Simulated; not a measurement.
## The self-interstitial Mg_i (4-fold void) in MgF2 (P4_2/mnm) at charge +2

Wanted: the geometry of Mg_i (4-fold void) at charge +2 in MgF2 (P4_2/mnm), and the states that it brings. We take a cell of 72 host atoms with 1 Mg put in.

Calculated with an electronic-structure code; plane-wave PAW DFT, PBEsol; relaxation and single points of a defect supercell at fixed charge in a uniform background.

**1. The starting structure**

The cell holds 73 atoms: 25 Mg and 48 F. Cell: a = 9.279 Å, b = 9.279 Å, c = 9.191 Å, α = 90.0°, β = 90.0°, γ = 90.0°. It derives from MgF2 (space group P4_2/mnm). Nearest the centre at fractional (0.000, 0.250, 0.250): Mg73 at 0.00 Å, F6 at 1.84 Å, F45 at 1.84 Å, F40 at 1.84 Å, F11 at 1.84 Å, Mg26 at 2.44 Å, Mg8 at 2.44 Å, Mg37 at 2.44 Å. The cell carries charge +2.

As a file:

```xyz
73
Lattice="9.2787 0.0000 0.0000 0.0000 9.2787 0.0000 0.0000 0.0000 9.1909" Properties=species:S:1:pos:R:3 pbc="T T T"
Mg    2.3197    2.3197    1.5318
Mg    0.0000    0.0000    0.0000
F     3.2315    3.2315    0.0000
F     3.7276    0.9118    1.5318
F     1.4079    1.4079    0.0000
F     0.9118    3.7276    1.5318
Mg    2.3197    2.3197    4.5955
Mg    0.0000    0.0000    3.0636
F     3.2315    3.2315    3.0636
F     3.7276    0.9118    4.5955
F     1.4079    1.4079    3.0636
F     0.9118    3.7276    4.5955
Mg    2.3197    2.3197    7.6591
Mg    0.0000    0.0000    6.1273
F     3.2315    3.2315    6.1273
F     3.7276    0.9118    7.6591
F     1.4079    1.4079    6.1273
F     0.9118    3.7276    7.6591
Mg    2.3197    6.9591    1.5318
Mg    0.0000    4.6394    0.0000
F     3.2315    7.8709    0.0000
F     3.7276    5.5512    1.5318
F     1.4079    6.0472    0.0000
F     0.9118    8.3669    1.5318
Mg    2.3197    6.9591    4.5955
Mg    0.0000    4.6394    3.0636
F     3.2315    7.8709    3.0636
F     3.7276    5.5512    4.5955
F     1.4079    6.0472    3.0636
F     0.9118    8.3669    4.5955
Mg    2.3197    6.9591    7.6591
Mg    0.0000    4.6394    6.1273
F     3.2315    7.8709    6.1273
F     3.7276    5.5512    7.6591
F     1.4079    6.0472    6.1273
F     0.9118    8.3669    7.6591
Mg    6.9591    2.3197    1.5318
Mg    4.6394    0.0000    0.0000
F     7.8709    3.2315    0.0000
F     8.3669    0.9118    1.5318
F     6.0472    1.4079    0.0000
F     5.5512    3.7276    1.5318
Mg    6.9591    2.3197    4.5955
Mg    4.6394    0.0000    3.0636
F     7.8709    3.2315    3.0636
F     8.3669    0.9118    4.5955
F     6.0472    1.4079    3.0636
F     5.5512    3.7276    4.5955
Mg    6.9591    2.3197    7.6591
Mg    4.6394    0.0000    6.1273
F     7.8709    3.2315    6.1273
F     8.3669    0.9118    7.6591
F     6.0472    1.4079    6.1273
F     5.5512    3.7276    7.6591
Mg    6.9591    6.9591    1.5318
Mg    4.6394    4.6394    0.0000
F     7.8709    7.8709    0.0000
F     8.3669    5.5512    1.5318
F     6.0472    6.0472    0.0000
F     5.5512    8.3669    1.5318
Mg    6.9591    6.9591    4.5955
Mg    4.6394    4.6394    3.0636
F     7.8709    7.8709    3.0636
F     8.3669    5.5512    4.5955
F     6.0472    6.0472    3.0636
F     5.5512    8.3669    4.5955
Mg    6.9591    6.9591    7.6591
Mg    4.6394    4.6394    6.1273
F     7.8709    7.8709    6.1273
F     8.3669    5.5512    7.6591
F     6.0472    6.0472    6.1273
F     5.5512    8.3669    7.6591
Mg    0.0000    2.3197    2.2977
```

Known beforehand: the electronic dielectric constant, (2.03, 2.03, 2.06), and the static one, (5.73, 5.73, 4.84), from a response run on this crystal (DFPT, PBEsol) at that run's own cell.

The cell's shortest repeat is 9.2 Å.

**2. Relaxation, PBEsol**

Each atom starts 0.05 Å or so off its site in a random direction: a symmetric start keeps its symmetry, and would miss off-centre moves and Jahn–Teller distortions. Forces are taken at one point at (¼, ¼, ¼). The cell holds 2 electrons fewer than the neutral one, with a uniform background that keeps it neutral on the whole.

Contents of qp2.relax/input.yaml:

```yaml
crystal:
  lattice:
    - [4.63936861, 0.0, 0.0]
    - [0.0, 4.63936861, 0.0]
    - [0.0, 0.0, 3.06364118]
  atoms:
    - { symbol: Mg, position: [0.5, 0.5, 0.5] }
    - { symbol: Mg, position: [0.0, 0.0, 0.0] }
    - { symbol: F, position: [0.69653738, 0.69653738, 0.0] }
    - { symbol: F, position: [0.80346262, 0.19653738, 0.5] }
    - { symbol: F, position: [0.30346262, 0.30346262, 0.0] }
    - { symbol: F, position: [0.19653738, 0.80346262, 0.5] }
  supercell: [2, 2, 3]
  defects: [{ interstitial: { symbol: Mg, position: [0.0, 0.25, 0.25] } }]
total_charge: 2
basis:
  ecutwfc: 420
  xc_grid: 2
hamiltonian:
  xc: pbesol
  pseudopotentials: { kind: paw, paw: { folder: soft_1 }, xc_functional: pbe }
kpoints:
  mp_grid: { grid: [1, 1, 1], shift: [0.25, 0.25, 0.25] }
scf:
  occupations: { method: fixed }
  max_iter: 60
output:
  forces: true
  charged_corrections: { epsilon: [2.03, 2.03, 2.06], static_epsilon: [5.73, 5.73, 4.84] }
relax:
  f_tol: 0.02
  max_steps: 80
  random_displacement: { amplitude: 0.05, seed: 7790 }
checkpoint:
  write: "../qp2.relax.run"
  compress: false
  write_wavefunctions: true
  write_every: 100000
```

The run is started by

```console
> dft run input.yaml --threads 8 --pin off --max-ram 15073MiB --backend cpu --events-out ev --progress --plain --runs-dir out
```

Numbers of over 12 decimals in the logs are rounded to 6 here.

Output:

```text
[... repeated set-up lines and file paths are left out, and long positions are rounded to six places ...]
Engine: dft, aarch64-unknown-linux-gnu
Pseudopotentials: kind: paw
Pseudopotential: Mg, paw, valence charge 10, recommended cutoff 420 eV (normal), soft_1/Mg.paw
Pseudopotential: F, paw, valence charge 7, recommended cutoff 420 eV (normal), soft_1/F.paw
Functional definition: PBEsol
  exchange = pbesol_x
  correlation = pbesol_c
Crystal: 73 atoms, lattice volume = 791.292 Å³
Basis set: ecut = 420 eV, 15483 PW (Γ), exchange–correlation on 128×128×128 points (8 copies of the dense FFT grid, shifted against one another)
Bands: 365, of which v1, the nominal top of the filled ones, is band 292 counted from 1 (291 counted from 0)
Symmetry: 1 space group operations
k-points: 1
Non-local potential: Mg, projectors of the file, l = 0: 3, l = 1: 2, l = 2: 1
Non-local potential: F, projectors of the file, l = 0: 2, l = 1: 2, l = 2: 1
PAW form: soft (Blöchl's): semilocal exchange-correlation on the pseudo side does not see the compensation charge
PAW frozen core: Mg, regenerated for the run's functional, and the local potential with it (the file was generated under x = pbe(κ = 0.804, μ = 0.219515), c = pbe(β = 0.066725))
PAW frozen core: F, regenerated for the run's functional, and the local potential with it (the file was generated under x = pbe(κ = 0.804, μ = 0.219515), c = pbe(β = 0.066725))
PAW one-centre angular grid: Mg, 110 points (default); XC on 64 Gauss nodes
PAW one-centre angular grid: F, 110 points (default); XC on 64 Gauss nodes
Initial density: superposition of atomic densities (chi_scale 0.1, normalization cell, long waves kept (reshape's long-wave potential 0.66 eV rms))
Initial wavefunctions: pseudopotential atomic-orbital guess
Functional: x = pbesol(κ = 0.804, μ = 0.123457), c = pbesol(β = 0.046)
SCF iter   1: F=—  HF=-86379.891538 eV  |F-HF|=—  |Δ(HF+E_count)|=         —  Δρ=1.21e-1  dr2=7.98e1  ethr=3.10e-3  ⟨swp⟩=5.0  Hψ=1232  notcnv=0  defer=69
preconditioner: auto → Resta (q_TF=auto, 2.594 Å⁻¹)  ε∞=3.0  [insulator: Δε(μ)=3.152 eV  Ē_g=18.200 eV  n_scr=250 (ndim 8)  ℏωp=25.9 eV  f_vac=0.004  ε∞_Penn≈3.0]
SCF iter   2: F=—  HF=-86355.783697 eV  |F-HF|=—  |Δ(HF+E_count)|=    2.41e1  Δρ=5.19e-2  dr2=1.83e1  ethr=3.10e-3  ⟨swp⟩=3.0  Hψ=691  notcnv=0  defer=69
SCF iter   3: F=—  HF=-86352.041603 eV  |F-HF|=—  |Δ(HF+E_count)|=    3.74e0  Δρ=2.01e-2  dr2=3.25e0  ethr=3.10e-3  ⟨swp⟩=2.0  Hψ=566  notcnv=0  defer=70
SCF iter   4: F=—  HF=-86351.257053 eV  |F-HF|=—  |Δ(HF+E_count)|=   7.85e-1  Δρ=4.57e-3  dr2=1.94e-1  ethr=5.57e-4  ⟨swp⟩=4.0  Hψ=595  notcnv=0  defer=71
SCF iter   5: F=—  HF=-86351.263602 eV  |F-HF|=—  |Δ(HF+E_count)|=   6.55e-3  Δρ=1.65e-3  dr2=1.52e-2  ethr=3.32e-5  ⟨swp⟩=2.0  Hψ=580  notcnv=0  defer=71
SCF iter   6: F=—  HF=-86351.275991 eV  |F-HF|=—  |Δ(HF+E_count)|=   1.24e-2  Δρ=1.33e-3  dr2=7.79e-3  ethr=2.61e-6  ⟨swp⟩=3.0  Hψ=492  notcnv=0  defer=71
SCF iter   7: F=—  HF=-86351.276653 eV  |F-HF|=—  |Δ(HF+E_count)|=   6.62e-4  Δρ=1.62e-4  dr2=1.29e-4  ethr=1.33e-6  ⟨swp⟩=2.0  Hψ=491  notcnv=0  defer=71
SCF iter   8: F=—  HF=-86351.276915 eV  |F-HF|=—  |Δ(HF+E_count)|=   2.62e-4  Δρ=5.41e-5  dr2=1.30e-5  ethr=2.20e-8  ⟨swp⟩=2.0  Hψ=564  notcnv=0  defer=71
SCF iter   9: F=-86351.276917 eV  HF=-86351.276917 eV  |F-HF|=3.45e-7  |Δ(HF+E_count)|=   1.39e-6  Δρ=1.91e-5  dr2=1.78e-6  ethr=1.71e-9  ⟨swp⟩=4.0  Hψ=1085  notcnv=0
SCF 1 converged in 9 iterations: F = -86351.276917 eV  dr2 = 1.78e-6
  greatest PAW one-centre occupation: 1.000 electrons in one spin orbital (limit 2), on the Mg atom at site 72 (counted from 0), in its partial waves of l = 1
relax step   1: F+E_penalty+E_count = -86351.27691712 eV  Δ(F+E_penalty+E_count) = +0.000e0 eV  max|allowed force component| = 5.641e0 eV/Å  Δτ_max = 0.0000 Å  (9 SCF iters, dr2 threshold 1.00e-5 eV, accepted)
[... the SCF cycles and remarks between the steps are left out from here to the last step ...]
relax step   2: F+E_penalty+E_count = -86354.22387584 eV  Δ(F+E_penalty+E_count) = -2.947e0 eV  max|allowed force component| = 3.403e0 eV/Å  Δτ_max = 0.1293 Å  (6 SCF iters, dr2 threshold 1.00e-4 eV, accepted)
relax step   3: F+E_penalty+E_count = -86356.13534734 eV  Δ(F+E_penalty+E_count) = -1.911e0 eV  max|allowed force component| = 8.631e-1 eV/Å  Δτ_max = 0.2000 Å  (6 SCF iters, dr2 threshold 1.00e-4 eV, accepted)
relax step   4: F+E_penalty+E_count = -86356.42456123 eV  Δ(F+E_penalty+E_count) = -2.892e-1 eV  max|allowed force component| = 6.715e-1 eV/Å  Δτ_max = 0.2000 Å  (6 SCF iters, dr2 threshold 4.79e-5 eV, accepted)
relax step   5: F+E_penalty+E_count = -86356.59340514 eV  Δ(F+E_penalty+E_count) = -1.688e-1 eV  max|allowed force component| = 4.880e-1 eV/Å  Δτ_max = 0.2000 Å  (5 SCF iters, dr2 threshold 2.90e-5 eV, accepted)
relax step   6: F+E_penalty+E_count = -86356.73718084 eV  Δ(F+E_penalty+E_count) = -1.438e-1 eV  max|allowed force component| = 1.091e-1 eV/Å  Δτ_max = 0.2000 Å  (5 SCF iters, dr2 threshold 1.00e-4 eV, accepted)
relax step   7: F+E_penalty+E_count = -86356.75099497 eV  Δ(F+E_penalty+E_count) = -1.381e-2 eV  max|allowed force component| = 8.038e-3 eV/Å  Δτ_max = 0.0743 Å  (7 SCF iters, dr2 threshold 7.44e-7 eV, accepted)
iter 1 solved again at ethr=2.43e-11 eV; its pass at ethr=3.10e-3 eV (dr2=1.42e-7 eV) is discarded
SCF iter   1: F=—  HF=-86356.751016 eV  |F-HF|=—  |Δ(HF+E_count)|=         —  Δρ=5.56e-6  dr2=1.45e-7  ethr=2.43e-11  ⟨swp⟩=1.0  Hψ=889  notcnv=0  defer=69
SCF iter   2: F=-86356.750995 eV  HF=-86356.750995 eV  |F-HF|=4.89e-9  |Δ(HF+E_count)|=   2.13e-5  Δρ=1.86e-6  dr2=2.95e-8  ethr=1.71e-11  ⟨swp⟩=3.0  Hψ=1273  notcnv=0
SCF 8 converged in 2 iterations: F = -86356.750995 eV  dr2 = 2.95e-8
relax step   8: F+E_penalty+E_count = -86356.75099502 eV  Δ(F+E_penalty+E_count) = -5.022e-8 eV  max|allowed force component| = 8.044e-3 eV/Å  Δτ_max = 0.0000 Å  (2 SCF iters, accepted)
NSCF: frozen V_eff on 1 k-points
the band table was solved once a step of the walk had ended and its energy, with any forces and stress, was formed, with the checks that follow a solve (1490 applications of the Hamiltonian). They found nothing against the state; [...]
SCF converged after 2 iterations
Free energy (F): -86356.750995 eV
Harris-Foulkes:  -86356.750995 eV  (|F-HF|=4.89e-9)
Internal energy: -86356.750995 eV  (E = F + TS)
E sigma→0 (E₀):  -86356.750995 eV
Fermi energy:    2.462152 eV
--- Per-component energies (eV) ---
  E_band       = -10121.984629
  E_kinetic    = 11308.531636
  E_local      = -67719.038269  (includes V_loc(G=0)·N_el)
  E_nonlocal   = 9079.120964
  E_hartree    = 23671.827973
  E_xc         = -4322.653085
  E_vxc        = -5583.431092  (∫ρ·V_xc dr)
  E_paw        = -16762.089591  (= ΣΔE_a)
  E_vpaw       = -4550.855498  (= ΣTr[D̂ρ^β])
  E_aug_tail   = 0.027902  (compensation charges beyond the density's cutoff)
  E_ewald      = -41615.987331
  E_core_change = 3.508806  (= ΣΔE_core)
  E_smearing   = -0.000000  (= −TS)
  E_closure    = 0.000000  (closes the sum)
  E_deformation_potential = 26.278180  (in the stress; not in F)
  Σ components = -86356.750995   (vs F -86356.750995, Δ=0.00e0)
--- Forces (eV/Å), atoms counted from 1 ---
  atom   1  Mg    -0.00277709    -0.00105184    -0.00082966
  atom   2  Mg     0.00299544    -0.00128653     0.00041000
  [... 3 atoms left out ...]
  atom   6  F      0.00305678     0.00141364    -0.00132423
  [... 1 atom left out ...]
  atom   8  Mg     0.00074732    -0.00000847    -0.00273469
  [... 2 atoms left out ...]
  atom  11  F      0.00047638    -0.00306363    -0.00036067
  atom  12  F      0.00254949     0.00103800    -0.00002335
  [... 13 atoms left out ...]
  atom  26  Mg     0.00124776     0.00000384    -0.00198491
  [... 10 atoms left out ...]
  atom  37  Mg     0.00127741     0.00033786     0.00013095
  [... 2 atoms left out ...]
  atom  40  F     -0.00265136    -0.00027849    -0.00125022
  [... 4 atoms left out ...]
  atom  45  F      0.00121069     0.00250247    -0.00205988
  [... 27 atoms left out ...]
  atom  73  Mg    -0.00122938    -0.00102274    -0.00686395
  max |Σ_I F_I| component: 1.35e-5 eV/Å
--- Charged-cell corrections in eV (Makov–Payne, q = +2.000 e, ε = [5.730, 5.730, 4.840]) ---
  F (periodic)     = -86356.750995  (uncorrected; the corrections below are reported, never added to it)
  E_corr1          = +1.627891  (monopole, q²α_M/2ε̄L, of the cell on which ε is isotropic)
  F Makov-Payne    = -86355.123104  (F + E_corr1; no measured alignment; for a localised charge, not one spread in a band: unchecked)
  no potential alignment in this run, which stands beside a crystal: run the host's input off dft write-host-input, and read the two finished runs by dft place-levels (neither reads a slab, a wire or a sheet, whose cell leaves a vacuum)
--- Band table (eV) ---
  k-point 0: bands = ["-68.8086", "-68.6071", "-68.6069", "-68.2517", [... 357 left out ...] "18.0121", "18.0180", "18.0903", "18.0987"]
--- Relaxed structure (8 steps of the walk, 8 accepted, 0 SCFs on fresh bases) ---
  F+E_penalty+E_count = -86356.75099502 eV   max|allowed force component| = 8.044e-3 eV/Å
  atoms:
    - { symbol: Mg, position: [0.290078, 0.260794, 0.167543] }
    - { symbol: Mg, position: [0.000863, -0.020308, -0.005473] }
    [... 3 atoms left out ...]
    - { symbol: F, position: [0.113058, 0.417971, 0.167677] }
    [... 1 atom left out ...]
    - { symbol: Mg, position: [0.000896, -0.020392, 0.340674] }
    [... 2 atoms left out ...]
    - { symbol: F, position: [0.136584, 0.166748, 0.311871] }
    - { symbol: F, position: [0.095413, 0.403944, 0.494137] }
    [... 13 atoms left out ...]
    - { symbol: Mg, position: [-0.001249, 0.520307, 0.340670] }
    [... 10 atoms left out ...]
    - { symbol: Mg, position: [0.709610, 0.239114, 0.167527] }
    [... 2 atoms left out ...]
    - { symbol: F, position: [0.886599, 0.081948, 0.167660] }
    [... 4 atoms left out ...]
    - { symbol: F, position: [0.863050, 0.333177, 0.311892] }
    [... 27 atoms left out ...]
    - { symbol: Mg, position: [-0.000158, 0.249963, 0.167802] }
```

It took 55 s on 8 threads of Arm Neoverse V1, shared host; peak memory 1.9 GiB; 6.8 min of CPU time.

Step by step:

```
step  energy less that of the first step (eV)  largest force component (eV/Å)
   1                                   0.0000                          5.6412
   2                                  -2.9470                          3.4028
   3                                  -4.8584                          0.8631
   4                                  -5.1476                          0.6715
   5                                  -5.3165                          0.4880
   6                                  -5.4603                          0.1091
   7                                  -5.4741                          0.0080
   8                                  -5.4741                          0.0080
```

The atoms that moved most (Å, from the sites as typed, ahead of the random displacement, the mean shift of all atoms taken out):

```
atom      dx      dy      dz  length
Mg73   0.000   0.000  -0.753   0.753
 Mg1   0.373   0.101   0.010   0.387
Mg37  -0.373  -0.101   0.010   0.387
  F5  -0.140   0.140   0.217   0.294
 F39   0.140  -0.140   0.217   0.294
 F11  -0.139   0.140  -0.195   0.277
 F45   0.139  -0.140  -0.195   0.277
  F6   0.139   0.151   0.012   0.205
```

The largest force component ends at 0.0080 eV/Å, within the tolerance of 0.02 eV/Å. The energy fell by 5.47 eV, counted from the randomly displaced start.

Neighbours of Mg73 at the end:

```
atom  distance (Å)
  F6         1.880
 F40         1.880
 F11         1.990
 F45         1.990
  F5         1.991
 F39         1.991
Mg37         2.695
 Mg1         2.695
```

[end of part 1 of 2]

[Logs are printed without paths, hosts, clocks, repeated set-up lines and the standing remarks that a program may print on its own settings, such as how far it seeks lower states.]

[Hosts, paths, dates, database ids (printed as entryN), source tags and the programs' standing remarks are cut or masked in the printed files.]

[A defect's name tells the site on which it was built; relaxed atoms can leave that site.]

[For some hosts the program warned that the k-mesh of the response run may be too coarse for force constants and the static dielectric constant; such warnings are not shown here.]
